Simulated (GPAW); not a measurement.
## A GW chain in GPAW: TlCl (Fm-3m)

Wanted: ground state, empty states, screening and self-energy for TlCl (Fm-3m).

Calculated with GPAW 26.7.0; LDA and many-body steps on it, plane waves.

Report form: the programs' logs are mostly left out.

## 1. The starting structure

It takes space group Fm-3m (No. 225, cubic). Conventional cell: a = 6.439 Å, b = 6.439 Å, c = 6.439 Å, α = 90.00°, β = 90.00°, γ = 90.00°. Nearest to Tl lie 6 Cl at 3.22 Å. Nearest to Cl lie 6 Tl at 3.22 Å. Farther neighbours and most contacts between anions are not listed.

The cell and positions are those that the Materials Project relaxed with its own functionals (PBE, PBE+U or r2SCAN), kept fixed. This is not the form that TlCl usually takes at ambient conditions. Spin-orbit coupling is left out unless a step names it.

## 2. Ground state

This step: GPAW 26.7.0; DFT, LDA, plane waves, PAW.

The ground-state density comes first.

run.py

```python
import json
import numpy as np
from gpaw.mpi import world
from ase import Atoms
from gpaw import GPAW, PW, FermiDirac

atoms = Atoms(['Tl', 'Cl'],
    cell=[[0.0000000000, 3.2195507644, 3.2195507644],
      [3.2195507644, 0.0000000000, 3.2195507644],
      [3.2195507644, 3.2195507644, 0.0000000000]],
    scaled_positions=[[0.0000000000, 0.0000000000, 0.0000000000],
      [0.5000000000, 0.5000000000, 0.5000000000]],
    pbc=(True, True, True))
calc = GPAW(mode=PW(450),
    xc='LDA',
    kpts={'size': (6, 6, 6), 'gamma': True},
    occupations=FermiDirac(0.001),
    nbands=-7,
    convergence={'density': 1e-6, 'bands': -3},
    maxiter=100,
    txt='gs.txt')
atoms.calc = calc
res = {'energy': atoms.get_potential_energy()}
kpts = calc.get_ibz_k_points()
res['kpts'] = kpts
res['eigenvalues'] = [calc.get_eigenvalues(kpt=k) for k in range(len(kpts))]
res['n_electrons'] = calc.get_number_of_electrons()
calc.write('gs.gpw')

if world.rank == 0:
    with open('result.json', 'w') as f:
        json.dump(res, f, default=lambda x: x.tolist())
```

Command:

```bash
mpirun -n 4 gpaw python run.py
```

Wall time 4.2 s (4 MPI ranks of Arm Neoverse V2, shared host); peak memory 0.63 GiB.

Numbers from this step:

```yaml
total_energy: -7.106 eV
gap: 2.129 eV
k_of_the_valence_top: 0.5, 0.5, 0.5
k_of_the_conduction_bottom: 0.5, 0.5, 0.5
least_direct_gap: 2.129 eV
```

The gap is direct, at (0.500, 0.500, 0.500).

## 3. Empty states on the mesh, 4×4×4 mesh, 438 bands

The sums over transitions need many empty states on a uniform mesh; this step solves for them.

run.py

```python
import json
import numpy as np
from gpaw.mpi import world
from gpaw import GPAW

calc = GPAW('gs.gpw').fixed_density(kpts={'size': (4, 4, 4), 'gamma': True},
    parallel={'domain': 1, 'band': 1},
    txt='nscf.txt')
calc.diagonalize_full_hamiltonian(nbands=438)
calc.write('full.gpw', mode='all')
res = {}
kpts = calc.get_ibz_k_points()
res['kpts'] = kpts
res['eigenvalues'] = [calc.get_eigenvalues(kpt=k) for k in range(len(kpts))]
res['n_electrons'] = calc.get_number_of_electrons()

if world.rank == 0:
    with open('result.json', 'w') as f:
        json.dump(res, f, default=lambda x: x.tolist())
```

Command:

```bash
mpirun -n 4 gpaw python run.py
```

It took 9.8 s on 4 MPI ranks; peak memory 1.4 GiB; 39 s of CPU time.

Numbers from this step:

```yaml
gap: 2.129 eV
k_of_the_valence_top: 0.5, 0.5, 0.5
k_of_the_conduction_bottom: 0.5, 0.5, 0.5
least_direct_gap: 2.129 eV
k_points_computed: 8
lowest_point_of_the_top_converged_band_above_the_valence_top: 191.1508 eV
```

On this mesh the gap is 2.129 eV.

## 4. Screening and self-energy, 4×4×4 mesh, 199 bands, screening to 120 eV

Now the one-shot GW correction: screening in the RPA, then the self-energy of the levels asked for.

This step: G0W0 on LDA, plane waves, PAW.

run.py

```python
import json
import numpy as np
from gpaw.mpi import world
from gpaw.response.g0w0 import G0W0

gw = G0W0('full.gpw',
    filename='gw',
    kpts=[0, 7],
    bands=(8, 12),
    ecut=120,
    nbands=199,
    integrate_gamma='WS',
    ppa=True)
gw.calculate()
res = {mode: {k: v for k, v in r.items() if k != 'sigma_eskwn'}
       for mode, r in gw.all_results.items()}

if world.rank == 0:
    with open('result.json', 'w') as f:
        json.dump(res, f, default=lambda x: x.tolist())
```

Command:

```bash
mpirun -n 4 gpaw python run.py
```

Elapsed: 53 s, on 4 MPI ranks; peak memory 1.3 GiB; 3.6 min of CPU time.

Numbers from this step:

```
G0W0 gap on the points computed              : 3.519 eV
least direct G0W0 gap on the computed points : 3.519 eV
Z at the valence top                         : 0.7945
Z at the conduction bottom                   : 0.8348
starting gap on the mesh                     : 2.129 eV
k of the valence top                         : 0.5, 0.5, 0.5
k of the conduction bottom                   : 0.5, 0.5, 0.5
```

The gap on the mesh goes from 2.13 eV to 3.52 eV, a correction of +1.39 eV.

Limits: finite bands, cutoff and mesh; no spin-orbit coupling. v1 is the top filled band, c1 the lowest empty one. The levels before and after the correction (eV, zero at the valence-band top of each column):

|  | conduction bottom | valence top |
| --- | --- | --- |
| Kohn-Sham | 2.13 | 0.00 |
| G0W0 | 3.52 | 0.00 |

```csv
,level,energy (eV)
Kohn-Sham,(0.5 0.5 0.5) v2,-1.654
Kohn-Sham,(0.5 0.5 0.5) v1,0.000
Kohn-Sham,(0.5 0.5 0.5) c1,2.129
Kohn-Sham,(0.5 0.5 0.5) c2,4.537
G0W0,(0.5 0.5 0.5) v2,-1.947
G0W0,(0.5 0.5 0.5) v1,0.000
G0W0,(0.5 0.5 0.5) c1,3.519
G0W0,(0.5 0.5 0.5) c2,6.234
```

## 5. Where the time went

Times are wall times on 4 MPI ranks of Arm Neoverse V2, shared host, good to a factor of about two.

| step | time | share | memory (GiB) |
| --- | --- | --- | --- |
| ground state | 4.2 s | 6 % | 0.63 |
| empty states on the mesh | 9.8 s | 15 % | 1.4 |
| screening and self-energy | 53 s | 79 % | 1.3 |

## 6. Outcome

```yaml
lda_gap: 2.13 eV, direct
g0w0_gap_on_the_mesh: 3.52 eV
gw_settings: 4×4×4 mesh, 199 bands, screening to 120 eV, Godby-Needs plasmon pole
known_limits: not at the basis limit; no spin-orbit coupling
```

**Reading.** G0W0 moves the gap on the mesh from 2.13 eV to 3.52 eV (+1.39 eV), with Z of 0.79 and 0.83 at the edges. Only 2 of the mesh's irreducible points were corrected, so a valley elsewhere could overtake. The dearest step here is «screening and self-energy». Bands and cutoff are finite, so the gap is not at the basis limit. The miss can reach some tenths of an eV and take either sign; the mesh is an error of its own. These stock PAW sets were not made for GW. In the G0W0 run levels were corrected at 2 k points alone, so a gap called «on the mesh» is the least over those, and an edge elsewhere would be missed. Where an edge is built on 6p states of lead, bismuth or thallium, scalar-relativistic gaps usually stand too wide, by a few tenths to over one eV. The many-body steps are scalar-relativistic: spin-orbit coupling is not in them.

[Paths, hosts, dates, memory and timing lines, banners, echoed tables and standing remarks are left out of the program output.]

[Logs are printed without paths, hosts, clocks, repeated set-up lines and the standing remarks that a program may print on its own settings, such as how far it seeks lower states.]

[Runs of the session that timed out or met a known fault of the program may be left out.]

[Hosts, paths, dates, database ids (printed as entryN), source tags and the programs' standing remarks are cut or masked in the printed files.]
